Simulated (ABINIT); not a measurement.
# Quasiparticle gap of SnS2 (P-3m1) in ABINIT

Wanted: ground state, empty states, screening and self-energy for SnS2 (P-3m1).

Calculated with ABINIT 10.8.3; PBE and many-body steps on it, plane waves.

Report form: the programs' logs are mostly left out.

**1. The structure**

The structure is trigonal, space group P-3m1 (No. 164). The conventional cell has a = 3.646 Å, b = 3.646 Å, c = 5.893 Å, α = 90.00°, β = 90.00°, γ = 120.00°. Sn has 6 S at 2.58 Å nearest. Nearest to S lie 3 Sn at 2.58 Å. Farther neighbours and most contacts between anions are not listed.

As a file:

```cif
data_structure
_symmetry_space_group_name_H-M 'P 1'
_symmetry_Int_Tables_number 1
_cell_length_a 3.6456
_cell_length_b 3.6456
_cell_length_c 5.8934
_cell_angle_alpha 90.000
_cell_angle_beta 90.000
_cell_angle_gamma 120.000
_cell_volume 67.83
loop_
_atom_site_label
_atom_site_type_symbol
_atom_site_fract_x
_atom_site_fract_y
_atom_site_fract_z
_atom_site_occupancy
Sn1 Sn 0.00000 0.00000 0.00000 1
S2 S 0.33333 0.66667 0.25232 1
S3 S 0.66667 0.33333 0.74768 1
```

 The runs that relaxed it are not among those shown.

**2. Ground state**

This step: ABINIT 10.8.3; DFT, PBE with spin-orbit coupling, plane waves, norm-conserving pseudopotentials.

The ground-state density comes first.

Input file run.abi:

```
acell 3*1.0 Angstrom
rprim 
  3.645599877581 0.000000028408 0.000000000000
  -1.822799963392 3.157182091815 0.000000000000
  0.000000000000 0.000000000000 5.893400000000
ntypat 2
znucl 50 16
natom 3
typat 1 2 2
xred 
  0.000000000000 0.000000000000 0.000000000000
  0.333333333333 0.666666666667 0.252321583226
  0.666666666667 0.333333333333 0.747678416774
pp_dirpath "pseudos"
pseudos "Sn.upf, S.upf"
ecut 38
nspinor 2
ngkpt 6 6 4
nshiftk 1
shiftk 0 0 0
kptopt 1
chksymbreak 0
nband 44
occopt 1
tolvrs 1e-10
nstep 60
prtwf 0
optforces 0
optstress 0
indata_prefix "in"
outdata_prefix "out"
tmpdata_prefix "tmp"
```

On the command line:

```console
> OMP_NUM_THREADS=1 mpirun -n 4 abinit run.abi > log
```

Run time: 2.4 min. Hardware: 4 MPI ranks of Arm Neoverse V2, shared host; peak memory 0.51 GiB; 9.6 min of CPU time.

This step gave:

```
total energy               : -6629.9294 eV
gap                        : 1.444 eV
k of the valence top       : 0, 0, 0
k of the conduction bottom : 0.5, 0, 0.25
least direct gap           : 1.894 eV
```

The gap is indirect, with the least direct gap 0.45 eV higher.

**3. Bands along the symmetry lines**

The cheap functional maps the bands first; the places of the edges decide which points the dearer methods must see.

Input file run.abi:

```
acell 3*1.0 Angstrom
rprim 
  3.645599877581 0.000000028408 0.000000000000
  -1.822799963392 3.157182091815 0.000000000000
  0.000000000000 0.000000000000 5.893400000000
ntypat 2
znucl 50 16
natom 3
typat 1 2 2
xred 
  0.000000000000 0.000000000000 0.000000000000
  0.333333333333 0.666666666667 0.252321583226
  0.666666666667 0.333333333333 0.747678416774
pp_dirpath "pseudos"
pseudos "Sn.upf, S.upf"
ecut 38
nspinor 2
iscf -2
irdden 1
kptopt 0
nkpt 39
kpt 
  0.00000000 0.00000000 0.00000000
  0.12500000 -0.00000001 0.00000000
  0.25000001 -0.00000001 0.00000000
  0.37500001 -0.00000002 0.00000000
  0.50000001 -0.00000002 0.00000000
  0.45833334 0.08333331 0.00000000
  0.41666667 0.16666665 0.00000000
  0.37500001 0.24999998 0.00000000
  0.33333334 0.33333331 0.00000000
  0.25000000 0.24999998 0.00000000
  0.16666667 0.16666665 0.00000000
  0.08333334 0.08333333 0.00000000
  0.00000000 0.00000000 0.00000000
  0.00000000 0.00000000 0.12500000
  0.00000000 0.00000000 0.25000000
  0.00000000 0.00000000 0.37500000
  0.00000000 0.00000000 0.50000000
  0.12500000 -0.00000001 0.50000000
  0.25000001 -0.00000001 0.50000000
  0.37500001 -0.00000002 0.50000000
  0.50000001 -0.00000002 0.50000000
  0.45833334 0.08333331 0.50000000
  0.41666667 0.16666665 0.50000000
  0.37500001 0.24999998 0.50000000
  0.33333334 0.33333331 0.50000000
  0.25000000 0.24999998 0.50000000
  0.16666667 0.16666665 0.50000000
  0.08333334 0.08333333 0.50000000
  0.00000000 0.00000000 0.50000000
  0.50000001 -0.00000002 0.50000000
  0.50000001 -0.00000002 0.37500000
  0.50000001 -0.00000002 0.25000000
  0.50000001 -0.00000002 0.12500000
  0.50000001 -0.00000002 0.00000000
  0.33333334 0.33333331 0.50000000
  0.33333334 0.33333331 0.37500000
  0.33333334 0.33333331 0.25000000
  0.33333334 0.33333331 0.12500000
  0.33333334 0.33333331 0.00000000
istwfk *1
nband 50
nbdbuf 6
tolwfr 1e-08
nstep 40
prtwf 0
prtvol 0
indata_prefix "in"
outdata_prefix "out"
tmpdata_prefix "tmp"
```

Run time: 1.8 min. Hardware: 4 MPI ranks; peak memory 0.59 GiB.

This step gave:

| Property | Result |
| --- | --- |
| gap | 1.385 eV |
| k of the valence top | 0.0833, 0.0833, 0 |
| k of the conduction bottom | 0.5, 0, 0.375 |
| least direct gap | 1.894 eV |

The gap is 1.385 eV, −0.059 eV from the run before at this level.

The electronic bands at the labelled points (eV, zero at the top of the highest filled band):

| point | band 31 | band 32 | band 33 | band 34 | band 35 | band 36 | band 37 | band 38 |
| --- | --- | --- | --- | --- | --- | --- | --- | --- |
| Γ | -0.33 | -0.33 | -0.02 | -0.02 | 1.90 | 1.90 | 3.66 | 3.66 |
| halfway | -0.22 | -0.22 | -0.14 | -0.14 | 2.58 | 2.58 | 4.63 | 4.63 |
| M | -1.09 | -1.09 | -0.29 | -0.29 | 1.71 | 1.71 | 4.43 | 4.43 |
| halfway | -1.20 | -1.20 | -1.13 | -1.13 | 2.04 | 2.04 | 5.70 | 5.70 |
| K | -1.46 | -1.46 | -1.45 | -1.45 | 1.93 | 1.93 | 6.71 | 6.71 |
| halfway | -1.16 | -1.16 | -0.17 | -0.17 | 2.72 | 2.72 | 5.53 | 5.53 |
| Γ | -0.33 | -0.33 | -0.02 | -0.02 | 1.90 | 1.90 | 3.66 | 3.66 |
| halfway | -0.30 | -0.30 | -0.25 | -0.25 | 2.61 | 2.61 | 3.69 | 3.69 |
| A | -0.23 | -0.23 | -0.18 | -0.18 | 3.10 | 3.10 | 3.71 | 3.71 |
| halfway | -1.33 | -1.33 | -0.40 | -0.40 | 2.31 | 2.31 | 5.10 | 5.10 |
| L | -0.76 | -0.76 | -0.65 | -0.65 | 1.44 | 1.44 | 4.63 | 4.63 |
| halfway | -0.58 | -0.58 | -0.41 | -0.41 | 2.30 | 2.30 | 5.07 | 5.07 |
| H | -0.38 | -0.38 | -0.36 | -0.36 | 2.97 | 2.97 | 5.13 | 5.13 |
| halfway | -0.87 | -0.87 | -0.76 | -0.76 | 2.71 | 2.71 | 5.29 | 5.29 |
| A | -0.23 | -0.23 | -0.18 | -0.18 | 3.10 | 3.10 | 3.71 | 3.71 |
| jump to L | -0.76 | -0.76 | -0.65 | -0.65 | 1.44 | 1.44 | 4.63 | 4.63 |
| halfway | -0.75 | -0.75 | -0.47 | -0.47 | 1.42 | 1.42 | 4.54 | 4.54 |
| M | -1.09 | -1.09 | -0.29 | -0.29 | 1.71 | 1.71 | 4.43 | 4.43 |
| jump to H | -0.38 | -0.38 | -0.36 | -0.36 | 2.97 | 2.97 | 5.13 | 5.13 |
| halfway | -0.90 | -0.90 | -0.90 | -0.90 | 2.42 | 2.42 | 5.87 | 5.87 |
| K | -1.46 | -1.46 | -1.45 | -1.45 | 1.93 | 1.93 | 6.71 | 6.71 |

**4. Empty states on the mesh, 3×3×2 mesh, 170 bands**

The sums over transitions need many empty states on a uniform mesh; this step solves for them.

Input file run.abi:

```
acell 3*1.0 Angstrom
rprim 
  3.645599877581 0.000000028408 0.000000000000
  -1.822799963392 3.157182091815 0.000000000000
  0.000000000000 0.000000000000 5.893400000000
ntypat 2
znucl 50 16
natom 3
typat 1 2 2
xred 
  0.000000000000 0.000000000000 0.000000000000
  0.333333333333 0.666666666667 0.252321583226
  0.666666666667 0.333333333333 0.747678416774
pp_dirpath "pseudos"
pseudos "Sn.upf, S.upf"
ecut 38
nspinor 2
ngkpt 3 3 2
nshiftk 1
shiftk 0 0 0
kptopt 1
chksymbreak 0
iscf -2
irdden 1
istwfk *1
nband 170
nbdbuf 14
tolwfr 1e-09
nstep 60
prtvol 0
indata_prefix "in"
outdata_prefix "out"
tmpdata_prefix "tmp"
```

The job ended after 2.3 min (4 MPI ranks; peak memory 0.5 GiB).

Numbers from this step:

```yaml
gap: 1.871 eV
k_of_the_valence_top: 0, 0, 0
k_of_the_conduction_bottom: 0.3333, 0, 0.5
least_direct_gap: 1.922 eV
k_points_computed: 6
lowest_point_of_the_top_converged_band_above_the_valence_top: 45.93 eV
```

On this mesh the gap is 1.871 eV. The earlier step found 1.444 eV, so this mesh misses an edge.

**5. Screening, 3×3×2 mesh, 156 bands, screening to 119.7 eV**

The RPA dielectric matrix is built and inverted for each q.

This step: RPA screening on PBE with spin-orbit coupling, plane waves, norm-conserving pseudopotentials.

Edit run.abi of step 4 so:

```diff
@@ -22,10 +22,11 @@
 chksymbreak 0
-iscf -2
-irdden 1
 istwfk *1
-nband 170
-nbdbuf 14
-tolwfr 1e-09
-nstep 60
-prtvol 0
+occopt 1
+irdwfk 1
+optdriver 3
+nband 156
+ecuteps 4.4
+inclvkb 0
+awtr 1
+symchi 1
 indata_prefix "in"
```

Elapsed: 72 s, on 4 MPI ranks; peak memory 1.7 GiB.

This step gave:

```yaml
eps_infinity_with_local_fields_on_this_mesh_along_the_program_s_q_direction: 12.65
the_same_without_local_fields: 14.89
plasma_frequency: 26.29 eV
plane_waves_in_the_screening_matrix: 197
```

Local fields lower ε∞ by 15 %. On a Γ-centred mesh this coarse the value itself is usually too large, while a short band sum pulls it down.

**6. Self-energy, 3×3×2 mesh, 156 bands, screening to 119.7 eV**

The self-energy is evaluated for the states that the input lists, and the levels follow from it, in one-shot runs by the linearised quasiparticle equation.

This step: G0W0 on PBE with spin-orbit coupling, plane waves, norm-conserving pseudopotentials.

Edit run.abi of step 5 so:

```diff
@@ -25,8 +25,17 @@
 irdwfk 1
-optdriver 3
+optdriver 4
 nband 156
+gwcalctyp 0
+ecutsigx 38
+symsigma 0
+nkptgw 2
+kptgw 
+  0.0000000000 0.0000000000 0.0000000000
+  0.3333333333 0.0000000000 0.5000000000
+bdgw 
+  31 38
+  31 38
 ecuteps 4.4
-inclvkb 0
-awtr 1
-symchi 1
+irdscr 1
+ppmodel 1
 indata_prefix "in"
```

Wall time 51 s (4 MPI ranks); peak memory 1.3 GiB; 3.4 min of CPU time.

This step gave:

```
G0W0 gap on the points computed              : 2.732 eV
starting gap on the mesh                     : 1.871 eV
k of the valence top                         : 0, 0, 0
k of the conduction bottom                   : 0.3333, 0, 0.5
Z at the valence top                         : 0.775
Z at the conduction bottom                   : 0.799
least direct G0W0 gap on the computed points : 2.806 eV
```

The gap on the mesh goes from 1.87 eV to 2.73 eV, a correction of +0.86 eV. The start differs from the 1.44 eV found before because the two sample other k points.

Limits: finite bands, cutoff and mesh; screening head approximate; coarse k mesh. v1 is the top filled band, c1 the lowest empty one. The levels before and after the correction (eV, zero at the valence-band top of each column):

```
           conduction bottom  valence top
Kohn-Sham               1.87         0.00
     G0W0               2.73         0.00
```

|  | level | energy (eV) |
| --- | --- | --- |
| Kohn-Sham | Γ v3 | -0.308 |
| Kohn-Sham | Γ v2-v1 | 0.000 |
| Kohn-Sham | Γ c1-c2 | 1.922 |
| Kohn-Sham | Γ c3 | 3.678 |
| Kohn-Sham | (0.333 0 0.5) v3 | -1.058 |
| Kohn-Sham | (0.333 0 0.5) v2-v1 | -0.509 |
| Kohn-Sham | (0.333 0 0.5) c1-c2 | 1.871 |
| Kohn-Sham | (0.333 0 0.5) c3 | 4.957 |
| G0W0 | Γ v3 | -0.299 |
| G0W0 | Γ v2-v1 | 0.000 |
| G0W0 | Γ c1-c2 | 2.806 |
| G0W0 | Γ c3 | 4.440 |
| G0W0 | (0.333 0 0.5) v3 | -1.157 |
| G0W0 | (0.333 0 0.5) v2-v1 | -0.537 |
| G0W0 | (0.333 0 0.5) c1-c2 | 2.732 |
| G0W0 | (0.333 0 0.5) c3 | 5.704 |

**7. Where the time went**

Times are wall times on 4 MPI ranks of Arm Neoverse V2, shared host, good to a factor of about two.

| step | time | share | memory (GiB) |
| --- | --- | --- | --- |
| ground state | 2.4 min | 28 % | 0.51 |
| bands along the symmetry lines | 1.8 min | 21 % | 0.59 |
| empty states on the mesh | 2.3 min | 27 % | 0.5 |
| screening | 72 s | 14 % | 1.7 |
| self-energy | 51 s | 10 % | 1.3 |

**8. What came out**

```json
{"PBE gap": "1.39 eV, indirect", "G0W0 gap on the mesh": "2.73 eV", "G0W0 gap over the zone (rigid shift)": "2.25 eV", "GW settings": "3×3×2 mesh, 156 bands, screening to 119.7 eV, Godby-Needs plasmon pole", "known limits": "not at the basis limit; screening head approximate; coarse k mesh"}
```

G0W0 moves the gap on the mesh from 1.87 eV to 2.73 eV (+0.86 eV), with Z of 0.78 and 0.80 at the edges. The mesh misses the band edges by 0.49 eV in all; a rigid shift gives 2.25 eV for the zone. Local fields lower the RPA ε∞ on this mesh from 14.89 to 12.65; a Γ-centred mesh this coarse tends to raise both, most where the direct gap is narrow, while a short band sum lowers them. Only 2 of the mesh's irreducible points were corrected, so a valley elsewhere could overtake. Bands and cutoff are finite, so the gap is not at the basis limit. The miss can reach some tenths of an eV and take either sign; the mesh is an error of its own. In the G0W0 run levels were corrected at 2 k points alone, so a gap called «on the mesh» is the least over those, and an edge elsewhere would be missed. A denser mesh or path gives a starting gap of 1.39 eV: the GW mesh misses a band edge, so its gaps are not the fundamental one. The 3×3×2 mesh is coarse for this cell, which bears on the long-range parts of exchange and screening. The long-wavelength limit of the screening leaves out the non-local commutator, which shifts ε∞.

[Paths, hosts, dates, memory and timing lines, banners, echoed tables and standing remarks are left out of the program output.]

[Logs are printed without paths, hosts, clocks, repeated set-up lines and the standing remarks that a program may print on its own settings, such as how far it seeks lower states.]

[Runs of the session that timed out or met a known fault of the program may be left out.]

[Hosts, paths, dates, database ids (printed as entryN), source tags and the programs' standing remarks are cut or masked in the printed files.]

[G0W0 gaps are taken among the corrected bands and points alone; a level outside them can change the order at an edge.]

[Where the unnamed code stands beside ABINIT at settings called matched, ABINIT's density can come from a denser mesh and the files from another edition; pairs whose starting gaps differed by over 0.03 eV were left out, so agreement reads better than it is.]
